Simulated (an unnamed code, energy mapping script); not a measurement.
# TiBr2: exchange couplings from total energies, part 2 of 2

How strongly do the moments of TiBr2 couple under PBE+U (3 eV)? The plan is to run several orders and fit a Heisenberg model.

PBE with U = 3 eV on Ti d, ortho-atomic projectors; plane waves, U on orthogonalised atomic orbitals unless named otherwise, collinear spin, no spin–orbit coupling.

So far. Step 4 (Parallel start in cell A (6 atoms)): The run ends ferromagnetic.

The database entry behind the starting cell has ideal inner coordinates that were not refined, so it need not match the best structure at ambient conditions.

### 5. Order 2: compensated +−, cell A of 6 atoms

This order reverses 4 of the 6 neighbours at 3.63 Å, counted for an average magnetic atom.

The input, input.yaml:

```yaml
crystal:
  lattice:
    - [-3.629, 0.0, 0.0]
    - [0.0, 6.28561238, 0.0]
    - [1.8145, -3.14280619, -6.492]
  atoms:
    - { symbol: Ti, position: [0.0, 0.0, 0.0], spin: 1.0 }
    - { symbol: Ti, position: [0.5, 0.5, 0.0], spin: -1.0 }
    - { symbol: Br, position: [0.875, 0.208333334, 0.75] }
    - { symbol: Br, position: [0.375, 0.708333333, 0.75] }
    - { symbol: Br, position: [0.125, 0.791666666, 0.25] }
    - { symbol: Br, position: [0.625, 0.291666667, 0.25] }
magnetization:
  spin_polarized: true
kpoints:
  mp_grid: { grid: [5, 3, 5] }
hamiltonian:
  xc: pbe
  hubbard:
    sites:
      - { species: Ti, l: d, u_eff: 3.0 }
      - { site: 0, l: d, u_eff: 3.0, starting_ns: [{ spin: up, occupation_matrix: ti1_major }, { spin: down, occupation_matrix: ti1_minor }] }
      - { site: 1, l: d, u_eff: 3.0, starting_ns: [{ spin: up, occupation_matrix: ti1_minor }, { spin: down, occupation_matrix: ti1_major }] }
    projectors: ortho-atomic
    occupation_matrices:
      ti1_major:
        matrix:
          - [0.078, 0.0, 0.0, 0.0, 0.0]
          - [0.0, 0.512, 0.0, 0.0, -0.399]
          - [0.0, 0.0, 0.512, -0.399, 0.0]
          - [0.0, 0.0, -0.399, 0.632, 0.0]
          - [0.0, -0.399, 0.0, 0.0, 0.632]
      ti1_minor:
        matrix:
          - [0.042, 0.0, 0.0, 0.0, 0.0]
          - [0.0, 0.111, 0.0, 0.0, 0.05]
          - [0.0, 0.0, 0.111, 0.05, 0.0]
          - [0.0, 0.0, 0.05, 0.069, 0.0]
          - [0.0, 0.05, 0.0, 0.0, 0.069]
scf:
  occupations: { method: fermi_dirac, width: 0.05 }
output:
  eigenvalues: true
  write_density: true
  write_potential: true
  elf: true
  volumetric_format: npy
```

The run is started by

```
dft run input.yaml --threads 4 --pin off --max-ram 8192MiB --backend cpu --events-out ev --progress --plain --runs-dir out
```

Numbers of over 12 decimals in the logs are rounded to 6 here.

The log of the run:

```text
[...]
Crystal: 6 atoms, lattice volume = 148.086 Å³
Basis set: ecut = 420 eV, 2901 PW (Γ)
Bands: 33, of which v1, the nominal top of the filled ones, is band 26 counted from 1 (25 counted from 0)
Symmetry: 4 space group operations
[...]
k-points: 24 of 75
[...]
Starting moments: Σ|m| = 2 μB on 2 of 6 sites
Starting magnetic order: antiferromagnet; a translation exchanges its spin sublattices: spin-degenerate at every k-point
[...]
the translation (0.5, 0.5, 0) carries every atom to within crystal.symmetry.tolerance of an atom of its element with the starting moment reversed, but both spin channels are solved: the dense FFT box has an odd point count along it
SCF iter   1: F=—  HF=-16144.364672 eV  |F-HF|=—  |Δ(HF+E_count)|=         —  Δρ=7.91e-2 (↑7.91e-2 ↓7.91e-2)  dr2=7.60e1  dr2_m=1.62e0  M=-0.000 μB ∫|m|=4.186 μB  β_m=1.00  ethr=3.10e-3  ⟨swp⟩=7.9  Hψ=7660  notcnv=0
[...]
SCF iter  23: F=-16135.349889 eV  HF=-16135.349889 eV  |F-HF|=1.01e-8  |Δ(HF+E_count)|=   5.40e-8  Δρ=1.60e-6 (↑1.60e-6 ↓1.58e-6)  dr2=3.28e-9  dr2_m=1.70e-9  M=-0.000 μB ∫|m|=3.989 μB  ethr=1.56e-11  ⟨swp⟩=1.7  Hψ=4909  notcnv=0
SCF 1 converged in 23 iterations: F = -16135.349889 eV  dr2 = 3.28e-9
[...]
SCF converged after 23 iterations
an eigenvalue changed by more than its tolerance at an iteration that met the thresholds in force, so the SCF went on 1 time: the last check found none over its tolerance
Magnetization: -0.0000 μB (26.0000 up, 26.0000 down)
Absolute magnetization: 3.9789 μB (∫|ρ↑−ρ↓|, with the PAW one-centre terms)
[...]
Per-site moments (μB) at R_I (Å): [(1.545779, 1.093242), (-1.545781, 1.093242), (0.00401681, 1.093242), (-0.00401674, 1.093242), (0.00401681, 1.093242), (-0.00401674, 1.093242)]
Free energy (F): -16135.349889 eV
[...]
Internal energy: -16135.349889 eV  (E = F + TS)
E sigma→0 (E₀):  -16135.349889 eV
Fermi energy:    7.703773 eV
[...]
--- Specified on-site occupations, and those of the state reported ---
  electrons in the specified blocks: 5.5360 specified, 5.5452 found
[...]
--- Band table (eV; the first three rows and the last of 48) ---
  k-point 0 ↑: bands = [... 22 lower, 4.9676, 4.9836, 5.9320, 6.3625, 8.7322, 9.4309, 10.0538, 10.2803, ... 3 higher]
  k-point 1 ↑: bands = [... 22 lower, 4.9368, 4.9526, 5.9463, 6.3679, 8.8128, 9.4768, 10.0939, 10.3436, ... 3 higher]
  k-point 2 ↑: bands = [... 22 lower, 4.8844, 4.9000, 5.9675, 6.3765, 8.8710, 9.5133, 10.1601, 10.3829, ... 3 higher]
  k-point 23 ↓: bands = [... 22 lower, 3.7957, 4.0203, 6.1348, 6.4514, 9.2845, 10.1514, 10.2854, 10.4276, ... 3 higher]
Occupation matrices written to <dir>
```

Wall time 11 s (4 threads of Arm Neoverse V1, shared host); peak memory 0.65 GiB.

Spin moment in the sphere by atom:

```csv
atom,spin moment in the sphere (μB)
Ti1,1.55
Ti2,-1.55
Br3,0.00
Br4,0.00
Br5,0.00
Br6,0.00
```

The run ends antiferromagnetic, 57.46 meV a magnetic atom below the parallel order of its cell.

Spin density in the ab plane at fractional z = 0.000, with atoms of Ti within 0.2 Å of it.

Ten even steps from '0' (-1.4 e/Å³) to '9' (1.4 e/Å³), each cell a mean:
```
98655555555568
77655555555567
66555555555556
55555555555555
55555544455555
55554444444555
55444444444455
44444444444444
44444444444444
44444322344444
44444310134444
44444200134444
44444310134444
44444322234444
44444433344444
44444444444444
55444444444445
55554444444555
55555444455555
55555555555555
55555555555555
76555555555567
98655555555568
98655555555579
```
Columns run along a (3.6 Å), rows up along b (6.3 Å). Atoms in or near the plane, at fractional coordinates: Ti at (0.00, 0.00), Ti at (0.50, 0.50).

ELF in the ab plane at fractional z = 0.000, with atoms of Ti within 0.2 Å of it. It is the smooth field of the valence electrons, not physical close to the nuclei.

Ten even steps from '_' (0.03) to '@' (0.62), each cell a mean:
```
--**@@==____......__..**@@++
@@@@%%::__..::::..____==%%@@
%%##==..__..----::..__..==##
::....__..::------::..__..::
..........::------::........
::..........::::::........::
----::..................::--
----::..__....::....__..::--
----..__..--**##++::__..::--
::::..__--%%@@@@@@##::__..::
....__..**@@**==##@@==____..
..____..##%%::__==@@++____..
....__..**@@++--**@@++____..
::..__..==%%@@@@@@##--__..::
--::..__..==%%%%##--..__..::
----::..__..::::....__..::--
----::..................::--
::::........::::..........::
..........::----::::........
::....__..::------::..__....
##++::__..::------..__..--**
@@@@##::__..::::::____--%%@@
==##@@==____......__..**@@**
__==@@++..__....____..##%%::
```
Columns run along a (3.6 Å), rows up along b (6.3 Å). Atoms in or near the plane, at fractional coordinates: Ti at (0.00, 0.00), Ti at (0.50, 0.50).

### 6. From energies to couplings

Each energy difference is a sum of couplings weighted by the pairs that the order reverses. A few near shells are fitted to the differences by least squares. Energies are those extrapolated to zero occupation width, not the free energies F.

The orders that converged (zero: parallel moments in the same cell):

```csv
order,atoms,energy (meV a magnetic atom),moments (μB),moments kept as typed,opposed neighbours at 3.63 Å
parallel,6,0.00,1.58,yes,0
compensated +−,6,-57.46,1.55,yes,4
```

Fitted to E = −Σ J e·e over ordered pairs of unit vectors (J > 0 favours parallel moments):

```csv
pair,distance (Å),neighbours,J (meV)
Ti–Ti,3.63,6,-7.18
```

These orders cannot tell some unfitted shells from fitted ones: the value at 3.63 Å holds J(3.63) + J(6.29) + 0.5 J(6.49); other unfitted shells add to the values wholly or in part. No temperature is drawn.

Limits of this fit: one energy difference fixes this value, which holds the part of every shell that the order reverses.

### 7. Summary of results

* lowest order tried: compensated +−
* largest fitted value (a combination of shells), Ti–Ti at 3.63 Å: -7.18 meV

In words: Of the orders tried, TiBr2 prefers the order “compensated +−” under PBE+U (3 eV), with 4 of 6 neighbours at 3.63 Å opposed. How the layers stack magnetically is not fixed by these couplings. Orders that were not tried, spirals among them, may lie lower. The largest fitted value is -7.2 meV, at 3.63 Å. It is a combination of shells that these orders cannot split, so neither its size nor its sign can be laid on that pair alone. The orders also reverse pairs at 6.29 and 6.49 Å, which are not fitted, so the fitted values hold their part too. No fitted order reverses the pairs at 7.26 Å, so their coupling is unknown and is set to zero in the model. 1 energy difference fixes 1 coupling with none to spare, so the fit tests nothing. In the fitted orders moments change by up to 2.5 % against the parallel run of the same cell, so their size stays put. With a near shell that the orders cannot separate, no temperature is given.

[Logs and program files are shortened in this print: banners, set-up blocks, solver, clock and traceback lines can be left out without a mark of their own.]

[Logs are printed without paths, hosts, clocks, repeated set-up lines and the standing remarks that a program may print on its own settings, such as how far it seeks lower states.]

[Hosts, paths, dates, database ids (printed as entryN), source tags and the programs' standing remarks are cut or masked in the printed files.]

[Where a cell is said to come from a database of computed structures, the database is the Materials Project.]
